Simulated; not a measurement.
## Charge state −2 of O_i (void) in GaN (F-43m)

How does the lattice of GaN (F-43m) respond to O_i (void) at charge −2, and which states lie at the filling edge? The model is a cell of 54 host atoms with 1 O put in.

Method: plane-wave PAW DFT, r2SCAN; relaxation and single points of a defect supercell at fixed charge in a uniform background.

## (1) The structure

The cell holds 55 atoms: 27 Ga, 27 N and 1 O. Its edges and angles: a = 9.542 Å, b = 9.542 Å, c = 9.542 Å, α = 60.0°, β = 60.0°, γ = 60.0°. It derives from GaN (space group F-43m). Nearest the centre at fractional (0.250, 0.250, 0.917): O55 at 0.00 Å, Ga25 at 1.95 Å, Ga7 at 1.95 Å, Ga19 at 1.95 Å, Ga29 at 1.95 Å, N20 at 2.25 Å, N8 at 2.25 Å, N2 at 2.25 Å. The cell carries charge −2.

Structure file:

```xyz
55
Lattice="0.0000 6.7473 6.7473 6.7473 0.0000 6.7473 6.7473 6.7473 0.0000" Properties=species:S:1:pos:R:3 pbc="T T T"
Ga    0.0000    0.0000    0.0000
N     1.1245    1.1245    1.1245
Ga    2.2491    2.2491    0.0000
N     3.3736    3.3736    1.1245
Ga    4.4982    4.4982    0.0000
N     5.6227    5.6227    1.1245
Ga    2.2491    0.0000    2.2491
N     3.3736    1.1245    3.3736
Ga    4.4982    2.2491    2.2491
N     5.6227    3.3736    3.3736
Ga    6.7473    4.4982    2.2491
N     7.8718    5.6227    3.3736
Ga    4.4982    0.0000    4.4982
N     5.6227    1.1245    5.6227
Ga    6.7473    2.2491    4.4982
N     7.8718    3.3736    5.6227
Ga    8.9964    4.4982    4.4982
N    10.1209    5.6227    5.6227
Ga    0.0000    2.2491    2.2491
N     1.1245    3.3736    3.3736
Ga    2.2491    4.4982    2.2491
N     3.3736    5.6227    3.3736
Ga    4.4982    6.7473    2.2491
N     5.6227    7.8718    3.3736
Ga    2.2491    2.2491    4.4982
N     3.3736    3.3736    5.6227
Ga    4.4982    4.4982    4.4982
N     5.6227    5.6227    5.6227
Ga    6.7473    6.7473    4.4982
N     7.8718    7.8718    5.6227
Ga    4.4982    2.2491    6.7473
N     5.6227    3.3736    7.8718
Ga    6.7473    4.4982    6.7473
N     7.8718    5.6227    7.8718
Ga    8.9964    6.7473    6.7473
N    10.1209    7.8718    7.8718
Ga    0.0000    4.4982    4.4982
N     1.1245    5.6227    5.6227
Ga    2.2491    6.7473    4.4982
N     3.3736    7.8718    5.6227
Ga    4.4982    8.9964    4.4982
N     5.6227   10.1209    5.6227
Ga    2.2491    4.4982    6.7473
N     3.3736    5.6227    7.8718
Ga    4.4982    6.7473    6.7473
N     5.6227    7.8718    7.8718
Ga    6.7473    8.9964    6.7473
N     7.8718   10.1209    7.8718
Ga    4.4982    4.4982    8.9964
N     5.6227    5.6227   10.1209
Ga    6.7473    6.7473    8.9964
N     7.8718    7.8718   10.1209
Ga    8.9964    8.9964    8.9964
N    10.1209   10.1209   10.1209
O     7.8718    7.8718    3.3736
```

Screening for the image-charge correction: ε∞ = 6.00, ε0 = 10.56, computed on the host (DFPT, PBEsol, on the r2SCAN cell), and a cell off the functional's own equilibrium shifts the ionic part.

The cell's shortest repeat is 9.5 Å.

## (2) Relaxing the atoms, r2SCAN

Random displacements of about 0.05 Å break the site symmetry at the start, so that the relaxation can reach a distorted minimum if there is one. Forces are taken on a 2×2×2 shifted mesh. The cell holds 2 electrons more than the neutral one, with a uniform background that keeps it neutral on the whole.

Input file qm2.relax/input.yaml:

```yaml
crystal:
  lattice:
    - [0.0, 6.74729083, 6.74729083]
    - [6.74729083, 0.0, 6.74729083]
    - [6.74729083, 6.74729083, 0.0]
  atoms:
    - { symbol: Ga, position: [0.0, 0.0, 0.0] }
    - { symbol: "N", position: [0.08333333, 0.08333333, 0.08333333] }
    - { symbol: Ga, position: [0.0, 0.0, 0.33333333] }
    - { symbol: "N", position: [0.08333333, 0.08333333, 0.41666667] }
    - { symbol: Ga, position: [0.0, 0.0, 0.66666667] }
    - { symbol: "N", position: [0.08333333, 0.08333333, 0.75] }
    - { symbol: Ga, position: [0.0, 0.33333333, 0.0] }
    - { symbol: "N", position: [0.08333333, 0.41666667, 0.08333333] }
    - { symbol: Ga, position: [0.0, 0.33333333, 0.33333333] }
    - { symbol: "N", position: [0.08333333, 0.41666667, 0.41666667] }
    - { symbol: Ga, position: [0.0, 0.33333333, 0.66666667] }
    - { symbol: "N", position: [0.08333333, 0.41666667, 0.75] }
    - { symbol: Ga, position: [0.0, 0.66666667, 0.0] }
    - { symbol: "N", position: [0.08333333, 0.75, 0.08333333] }
    - { symbol: Ga, position: [0.0, 0.66666667, 0.33333333] }
    - { symbol: "N", position: [0.08333333, 0.75, 0.41666667] }
    - { symbol: Ga, position: [0.0, 0.66666667, 0.66666667] }
    - { symbol: "N", position: [0.08333333, 0.75, 0.75] }
    - { symbol: Ga, position: [0.33333333, 0.0, 0.0] }
    - { symbol: "N", position: [0.41666667, 0.08333333, 0.08333333] }
    - { symbol: Ga, position: [0.33333333, 0.0, 0.33333333] }
    - { symbol: "N", position: [0.41666667, 0.08333333, 0.41666667] }
    - { symbol: Ga, position: [0.33333333, 0.0, 0.66666667] }
    - { symbol: "N", position: [0.41666667, 0.08333333, 0.75] }
    - { symbol: Ga, position: [0.33333333, 0.33333333, 0.0] }
    - { symbol: "N", position: [0.41666667, 0.41666667, 0.08333333] }
    - { symbol: Ga, position: [0.33333333, 0.33333333, 0.33333333] }
    - { symbol: "N", position: [0.41666667, 0.41666667, 0.41666667] }
    - { symbol: Ga, position: [0.33333333, 0.33333333, 0.66666667] }
    - { symbol: "N", position: [0.41666667, 0.41666667, 0.75] }
    - { symbol: Ga, position: [0.33333333, 0.66666667, 0.0] }
    - { symbol: "N", position: [0.41666667, 0.75, 0.08333333] }
    - { symbol: Ga, position: [0.33333333, 0.66666667, 0.33333333] }
    - { symbol: "N", position: [0.41666667, 0.75, 0.41666667] }
    - { symbol: Ga, position: [0.33333333, 0.66666667, 0.66666667] }
    - { symbol: "N", position: [0.41666667, 0.75, 0.75] }
    - { symbol: Ga, position: [0.66666667, 0.0, 0.0] }
    - { symbol: "N", position: [0.75, 0.08333333, 0.08333333] }
    - { symbol: Ga, position: [0.66666667, 0.0, 0.33333333] }
    - { symbol: "N", position: [0.75, 0.08333333, 0.41666667] }
    - { symbol: Ga, position: [0.66666667, 0.0, 0.66666667] }
    - { symbol: "N", position: [0.75, 0.08333333, 0.75] }
    - { symbol: Ga, position: [0.66666667, 0.33333333, 0.0] }
    - { symbol: "N", position: [0.75, 0.41666667, 0.08333333] }
    - { symbol: Ga, position: [0.66666667, 0.33333333, 0.33333333] }
    - { symbol: "N", position: [0.75, 0.41666667, 0.41666667] }
    - { symbol: Ga, position: [0.66666667, 0.33333333, 0.66666667] }
    - { symbol: "N", position: [0.75, 0.41666667, 0.75] }
    - { symbol: Ga, position: [0.66666667, 0.66666667, 0.0] }
    - { symbol: "N", position: [0.75, 0.75, 0.08333333] }
    - { symbol: Ga, position: [0.66666667, 0.66666667, 0.33333333] }
    - { symbol: "N", position: [0.75, 0.75, 0.41666667] }
    - { symbol: Ga, position: [0.66666667, 0.66666667, 0.66666667] }
    - { symbol: "N", position: [0.75, 0.75, 0.75] }
    - { symbol: O, position: [0.25, 0.25, 0.916667] }
  host:
    repeats: [3, 3, 3]
    atoms:
      - { symbol: Ga, position: [0.0, 0.0, 0.0] }
      - { symbol: "N", position: [0.25, 0.25, 0.25] }
total_charge: -2
basis:
  ecutwfc: 500
  xc_grid: 2
hamiltonian:
  xc: r2scan
  pseudopotentials: { kind: paw, paw: { folder: soft_1 } }
kpoints:
  mp_grid: { grid: [2, 2, 2], shift: [0.5, 0.5, 0.5] }
scf:
  occupations: { method: fixed }
  max_iter: 100
output:
  forces: true
  charged_corrections:
    epsilon: 6.0
    static_epsilon: 10.56
    defect_position: [0.25, 0.25, 0.916667]
relax:
  f_tol: 0.02
  max_steps: 80
  random_displacement: { amplitude: 0.05, seed: 8834 }
checkpoint:
  write: "../qm2.relax.run"
  compress: false
  write_wavefunctions: true
  write_every: 100000
```

Started as:

```console
$ dft run input.yaml --threads 4 --pin off --max-ram 7536MiB --backend cpu --events-out ev --progress --plain --runs-dir out
```

Numbers of over 12 decimals in the logs are rounded to 6 here.

Output:

```text
[... repeated set-up lines and file paths are left out, and long positions are rounded to six places ...]
Engine: dft, aarch64-unknown-linux-gnu
Pseudopotentials: kind: paw
Pseudopotential: Ga, paw, valence charge 13, recommended cutoff 500 eV (meta_gga), soft_1/Ga.paw
Pseudopotential: N, paw, valence charge 5, recommended cutoff 500 eV (meta_gga), soft_1/N.paw
Pseudopotential: O, paw, valence charge 6, recommended cutoff 500 eV (meta_gga), soft_1/O.paw
Functional definition: r2SCAN
  parameter k0 = 0.174
  parameter k1 = 0.065
  parameter a1 = 4.9479
  exchange = r2scan_x(k0 = k0, k1 = k1, a1 = a1)
  correlation = r2scan_c
Crystal: 55 atoms, lattice volume = 614.353 Å³
Basis set: ecut = 500 eV, 15593 PW (Γ), exchange–correlation on 144×144×144 points (8 copies of the dense FFT grid, shifted against one another)
Bands: 302, of which v1, the nominal top of the filled ones, is band 247 counted from 1 (246 counted from 0)
Symmetry: 1 space group operations
k-points: 4 of 8 (time reversal used)
Non-local potential: Ga, projectors of the file, l = 0: 2, l = 1: 2, l = 2: 3, l = 3: 1
Non-local potential: N, projectors of the file, l = 0: 2, l = 1: 2, l = 2: 1
Non-local potential: O, projectors of the file, l = 0: 2, l = 1: 2, l = 2: 1
PAW form: soft (Blöchl's): semilocal exchange-correlation on the pseudo side does not see the compensation charge
PAW frozen core: Ga, regenerated for the run's functional (the file was generated under x = pbe(κ = 0.804, μ = 0.219515), c = pbe(β = 0.066725))
PAW frozen core: N, regenerated for the run's functional (the file was generated under x = pbe(κ = 0.804, μ = 0.219515), c = pbe(β = 0.066725))
PAW frozen core: O, regenerated for the run's functional (the file was generated under x = pbe(κ = 0.804, μ = 0.219515), c = pbe(β = 0.066725))
PAW one-centre angular grid: Ga, 590 points (default); XC on 160 Gauss nodes
PAW one-centre angular grid: N, 302 points (default); XC on 160 Gauss nodes
PAW one-centre angular grid: O, 302 points (default); XC on 160 Gauss nodes
Initial density: superposition of atomic densities (chi_scale 0.1, normalization cell, long waves kept (reshape's long-wave potential 0.40 eV rms))
Initial wavefunctions: pseudopotential atomic-orbital guess
Functional: x = r2scan, c = r2scan; τ floored in thin density (d = 2e-4 eV/Å³)
SCF iter   1: F=—  HF=-113309.116020 eV  |F-HF|=—  |Δ(HF+E_count)|=         —  Δρ=1.07e-1  dr2=6.27e1  dr2_τ=8.09e0  ethr=3.10e-3  ⟨swp⟩=4.0  Hψ=3226  notcnv=0  defer=211
preconditioner: auto → Resta (q_TF=auto, 2.631 Å⁻¹)  ε∞=4.6  [insulator: Δε(μ)=0.137 eV  Ē_g=17.468 eV  n_scr=168 (ndim 8)  ℏωp=33.3 eV  f_vac=0.000  ε∞_Penn≈4.6]
SCF iter   2: F=—  HF=-113298.088523 eV  |F-HF|=—  |Δ(HF+E_count)|=    1.10e1  Δρ=4.95e-2  dr2=8.58e0  dr2_τ=1.01e0  ethr=3.10e-3  ⟨swp⟩=3.0  Hψ=2329  notcnv=0  defer=210
SCF iter   3: F=—  HF=-113299.609108 eV  |F-HF|=—  |Δ(HF+E_count)|=    1.52e0  Δρ=1.84e-2  dr2=1.51e0  dr2_τ=1.18e-1  ethr=1.74e-3  ⟨swp⟩=2.0  Hψ=2322  notcnv=0  defer=206
SCF iter   4: F=—  HF=-113299.653958 eV  |F-HF|=—  |Δ(HF+E_count)|=   4.48e-2  Δρ=6.87e-3  dr2=2.74e-1  dr2_τ=3.28e-2  ethr=3.05e-4  ⟨swp⟩=2.0  Hψ=2004  notcnv=0  defer=211
SCF iter   5: F=—  HF=-113299.609112 eV  |F-HF|=—  |Δ(HF+E_count)|=   4.48e-2  Δρ=2.35e-3  dr2=1.97e-2  dr2_τ=1.11e-3  ethr=5.55e-5  ⟨swp⟩=2.0  Hψ=2320  notcnv=0  defer=211
SCF iter   6: F=—  HF=-113299.623352 eV  |F-HF|=—  |Δ(HF+E_count)|=   1.42e-2  Δρ=6.60e-4  dr2=3.08e-3  dr2_τ=3.22e-4  ethr=3.98e-6  ⟨swp⟩=2.0  Hψ=2005  notcnv=0  defer=212
SCF iter   7: F=—  HF=-113299.622926 eV  |F-HF|=—  |Δ(HF+E_count)|=   4.26e-4  Δρ=1.98e-4  dr2=2.80e-4  dr2_τ=3.41e-5  ethr=6.24e-7  ⟨swp⟩=2.0  Hψ=2030  notcnv=0  defer=211
SCF iter   8: F=—  HF=-113299.622949 eV  |F-HF|=—  |Δ(HF+E_count)|=   2.35e-5  Δρ=4.62e-5  dr2=8.30e-6  dr2_τ=4.18e-7  ethr=2.02e-9  ⟨swp⟩=3.0  Hψ=4209  notcnv=0
SCF iter   9: F=-113299.622956 eV  HF=-113299.622963 eV  |F-HF|=7.02e-6  |Δ(HF+E_count)|=   1.35e-5  Δρ=3.11e-5  dr2=4.46e-6  dr2_τ=2.88e-7  ethr=1.68e-9  ⟨swp⟩=4.0  Hψ=4048  notcnv=0
SCF 1 converged in 9 iterations: F = -113299.622956 eV  dr2 = 4.46e-6
  greatest PAW one-centre occupation: 0.996 electrons in one spin orbital (limit 2), on the Ga atom at site 24 (counted from 0), in its partial waves of l = 2
relax step   1: F+E_penalty+E_count = -113299.62295555 eV  Δ(F+E_penalty+E_count) = +0.000e0 eV  max|allowed force component| = 5.609e0 eV/Å  Δτ_max = 0.0000 Å  (9 SCF iters, dr2 threshold 1.00e-5 eV, accepted)
[... the SCF cycles and remarks between the steps are left out from here to the last step ...]
relax step   2: F+E_penalty+E_count = -113303.11976235 eV  Δ(F+E_penalty+E_count) = -3.497e0 eV  max|allowed force component| = 2.348e0 eV/Å  Δτ_max = 0.1444 Å  (6 SCF iters, dr2 threshold 1.00e-4 eV, accepted)
relax step   3: F+E_penalty+E_count = -113303.82981487 eV  Δ(F+E_penalty+E_count) = -7.101e-1 eV  max|allowed force component| = 2.059e-1 eV/Å  Δτ_max = 0.0812 Å  (6 SCF iters, dr2 threshold 1.00e-4 eV, accepted)
relax step   4: F+E_penalty+E_count = -113303.83616351 eV  Δ(F+E_penalty+E_count) = -6.349e-3 eV  max|allowed force component| = 2.167e-2 eV/Å  Δτ_max = 0.0105 Å  (5 SCF iters, dr2 threshold 2.65e-6 eV, accepted)
SCF iter   1: F=—  HF=-113303.836302 eV  |F-HF|=—  |Δ(HF+E_count)|=         —  Δρ=1.52e-4  dr2=6.52e-5  dr2_τ=1.50e-4  ethr=1.13e-7  ⟨swp⟩=4.0  Hψ=2740  notcnv=0  defer=212
SCF iter   2: F=—  HF=-113303.836308 eV  |F-HF|=—  |Δ(HF+E_count)|=   5.61e-6  Δρ=7.88e-5  dr2=1.69e-5  dr2_τ=4.68e-7  ethr=1.32e-8  ⟨swp⟩=2.0  Hψ=2308  notcnv=0  defer=197
SCF iter   3: F=—  HF=-113303.836309 eV  |F-HF|=—  |Δ(HF+E_count)|=   7.24e-7  Δρ=1.69e-5  dr2=2.34e-6  dr2_τ=2.27e-7  ethr=3.42e-9  ⟨swp⟩=2.0  Hψ=1999  notcnv=0  defer=197
SCF iter   4: F=—  HF=-113303.836309 eV  |F-HF|=—  |Δ(HF+E_count)|=   1.28e-7  Δρ=7.46e-6  dr2=3.46e-7  dr2_τ=3.71e-8  ethr=4.74e-10  ⟨swp⟩=2.0  Hψ=1999  notcnv=0  defer=197
SCF iter   5: F=-113303.836309 eV  HF=-113303.836309 eV  |F-HF|=7.23e-9  |Δ(HF+E_count)|=   2.59e-9  Δρ=2.40e-6  dr2=4.03e-8  dr2_τ=1.58e-9  ethr=2.02e-11  ⟨swp⟩=4.0  Hψ=4087  notcnv=0
SCF 5 converged in 5 iterations: F = -113303.836309 eV  dr2 = 4.03e-8
relax step   5: F+E_penalty+E_count = -113303.83630857 eV  Δ(F+E_penalty+E_count) = -1.451e-4 eV  max|allowed force component| = 1.259e-3 eV/Å  Δτ_max = 0.0012 Å  (5 SCF iters, accepted)
NSCF: frozen V_eff on 4 k-points
the band table was solved once a step of the walk had ended and its energy, with any forces and stress, was formed, with the checks that follow a solve (4702 applications of the Hamiltonian). They found nothing against the state; [...]
iter 1 solved again at ethr=8.16e-12 eV; its pass at ethr=3.10e-3 eV (dr2=4.03e-8 eV) is discarded
SCF iter   1: F=—  HF=-113303.836309 eV  |F-HF|=—  |Δ(HF+E_count)|=         —  Δρ=2.40e-6  dr2=4.03e-8  dr2_τ=1.58e-9  ethr=8.16e-12  ⟨swp⟩=1.0  Hψ=3364  notcnv=0
SCF iter   2: F=-113303.836309 eV  HF=-113303.836309 eV  |F-HF|=1.12e-9  |Δ(HF+E_count)|=  9.90e-10  Δρ=1.39e-6  dr2=1.57e-8  dr2_τ=3.93e-10  ethr=8.15e-12  ⟨swp⟩=3.0  Hψ=3200  notcnv=0
SCF 6 converged in 2 iterations: F = -113303.836309 eV  dr2 = 1.57e-8
NSCF: frozen V_eff on 4 k-points
the band table was solved once a step of the walk had ended and its energy, with any forces and stress, was formed, with the checks that follow a solve (3575 applications of the Hamiltonian). They found nothing against the state; [...]
SCF converged after 2 iterations
Free energy (F): -113303.836309 eV
Harris-Foulkes:  -113303.836309 eV  (|F-HF|=1.12e-9)
Internal energy: -113303.836309 eV  (E = F + TS)
E sigma→0 (E₀):  -113303.836309 eV
Fermi energy:    10.145095 eV
--- Per-component energies (eV) ---
  E_band       = -321.666855
  E_kinetic    = 6715.031566
  E_local      = -38508.250716  (includes V_loc(G=0)·N_el)
  E_nonlocal   = -1369.911766
  E_hartree    = 24407.502488
  E_xc         = -3225.213646
  E_vxc        = -3920.048277  (∫ρ·V_xc dr)
  E_paw        = -57994.008744  (= ΣΔE_a)
  E_vpaw       = -12268.058008  (= ΣTr[D̂ρ^β])
  E_aug_tail   = 0.000920  (compensation charges beyond the density's cutoff)
  E_vtau       = 214.565659  (kinetic-family band-sum trace: ∫τ·v_τ [+ j·A + Jᵃ·Aᵃ] dr)
  E_ewald      = -43310.523455
  E_core_change = -18.462955  (= ΣΔE_core)
  E_smearing   = -0.000000  (= −TS)
  E_closure    = 0.000000  (closes the sum)
  E_deformation_potential = -36.495101  (in the stress; not in F)
  Σ components = -113303.836309   (vs F -113303.836309, Δ=0.00e0)
--- Forces (eV/Å), atoms counted from 1 ---
  atom   1  Ga    -0.00042547    -0.00006533    -0.00047796
  atom   2  N      0.00015697    -0.00014900    -0.00100200
  [... 4 atoms left out ...]
  atom   7  Ga     0.00055302    -0.00058347    -0.00049687
  atom   8  N      0.00068337     0.00001982     0.00014372
  [... 3 atoms left out ...]
  atom  12  N      0.00012729    -0.00087795    -0.00018010
  [... 6 atoms left out ...]
  atom  19  Ga    -0.00032556     0.00043066    -0.00030509
  atom  20  N      0.00023541     0.00128036     0.00017314
  [... 4 atoms left out ...]
  atom  25  Ga     0.00042675     0.00025848     0.00035892
  [... 3 atoms left out ...]
  atom  29  Ga    -0.00061076    -0.00049562     0.00064118
  atom  30  N     -0.00002415    -0.00006638     0.00090898
  [... 24 atoms left out ...]
  atom  55  O      0.00039530     0.00046015     0.00009911
  max |Σ_I F_I| component: 4.81e-3 eV/Å
--- Charged-cell corrections in eV (Makov–Payne, q = -2.000 e, ε = 10.560) ---
  F (periodic)     = -113303.836309  (uncorrected; the corrections below are reported, never added to it)
  E_corr1          = +0.926584  (monopole, q²α_M/2εL)
  F Makov-Payne    = -113302.909725  (F + E_corr1; no measured alignment; for a localised charge, not one spread in a band: unchecked)
  no potential alignment in this run, which stands beside a crystal: run the host's input off dft write-host-input, and read the two finished runs by dft place-levels (neither reads a slab, a wire or a sheet, whose cell leaves a vacuum)
--- Band table (eV) ---
  k-point 0: bands = ["-9.8916", "-7.1697", "-6.7202", "-6.5632", [... 294 left out ...] "19.2941", "20.0379", "20.1979", "20.1979"]
  k-point 1: bands = ["-9.8906", "-7.0219", "-6.8392", "-6.7128", [... 294 left out ...] "19.2200", "19.3776", "19.7688", "19.7801"]
  [... further k-points left out ...]
--- Relaxed structure (5 steps of the walk, 5 accepted, 0 SCFs on fresh bases) ---
  F+E_penalty+E_count = -113303.83630857 eV   max|allowed force component| = 1.259e-3 eV/Å
  atoms:
    - { symbol: Ga, position: [-0.002190, -0.000943, 0.001382] }
    - { symbol: N, position: [0.070381, 0.071616, 0.095574] }
    [... 4 atoms left out ...]
    - { symbol: Ga, position: [0.010174, 0.330442, -0.003732] }
    - { symbol: N, position: [0.070382, 0.429752, 0.095584] }
    [... 3 atoms left out ...]
    - { symbol: N, position: [0.070378, 0.429752, 0.737442] }
    [... 6 atoms left out ...]
    - { symbol: Ga, position: [0.329199, 0.011417, -0.003735] }
    - { symbol: N, position: [0.428512, 0.071621, 0.095576] }
    [... 4 atoms left out ...]
    - { symbol: Ga, position: [0.329192, 0.330431, -0.003740] }
    [... 3 atoms left out ...]
    - { symbol: Ga, position: [0.329198, 0.330444, 0.677242] }
    - { symbol: N, position: [0.428514, 0.429753, 0.737451] }
    [... 24 atoms left out ...]
    - { symbol: O, position: [0.249435, 0.250684, 0.916503] }
```

It took 8.6 min on 4 threads of Arm Neoverse N1, shared host; peak memory 5.3 GiB.

The steps of the relaxation:

| step | energy less that of the first step (eV) | largest force component (eV/Å) |
| --- | --- | --- |
| 1 | 0.0000 | 5.6091 |
| 2 | -3.4968 | 2.3476 |
| 3 | -4.2069 | 0.2059 |
| 4 | -4.2132 | 0.0217 |
| 5 | -4.2134 | 0.0013 |

The atoms that moved most (Å, from the sites as typed, ahead of the random displacement, the mean shift of all atoms taken out):

| atom | dx | dy | dz | length |
| --- | --- | --- | --- | --- |
| N30 | 0.000 | 0.000 | 0.167 | 0.167 |
| N8 | 0.167 | 0.000 | 0.000 | 0.167 |
| N20 | 0.000 | 0.167 | 0.000 | 0.167 |
| N12 | 0.000 | -0.167 | 0.000 | 0.167 |
| N2 | 0.000 | 0.000 | -0.167 | 0.167 |
| N24 | -0.167 | 0.000 | 0.000 | 0.167 |
| Ga25 | -0.048 | -0.048 | -0.048 | 0.084 |
| Ga7 | -0.048 | 0.048 | 0.048 | 0.084 |

The largest force component ends at 0.0013 eV/Å, within the tolerance of 0.02 eV/Å. The energy fell by 4.21 eV, counted from the randomly displaced start.

Neighbours of O55 at the end:

| atom | distance (Å) |
| --- | --- |
| Ga7 | 1.864 |
| Ga29 | 1.864 |
| Ga25 | 1.864 |
| Ga19 | 1.864 |
| N12 | 2.416 |
| N24 | 2.416 |
| N2 | 2.416 |
| N30 | 2.417 |
| N8 | 2.417 |
| N20 | 2.417 |

(Continued in part 2 of 2.)

[Logs are printed without paths, hosts, clocks, repeated set-up lines and the standing remarks that a program may print on its own settings, such as how far it seeks lower states.]

[Hosts, paths, dates, database ids (printed as entryN), source tags and the programs' standing remarks are cut or masked in the printed files.]

[A defect's name tells the site on which it was built; relaxed atoms can leave that site.]

[For some hosts the program warned that the k-mesh of the response run may be too coarse for force constants and the static dielectric constant; such warnings are not shown here.]
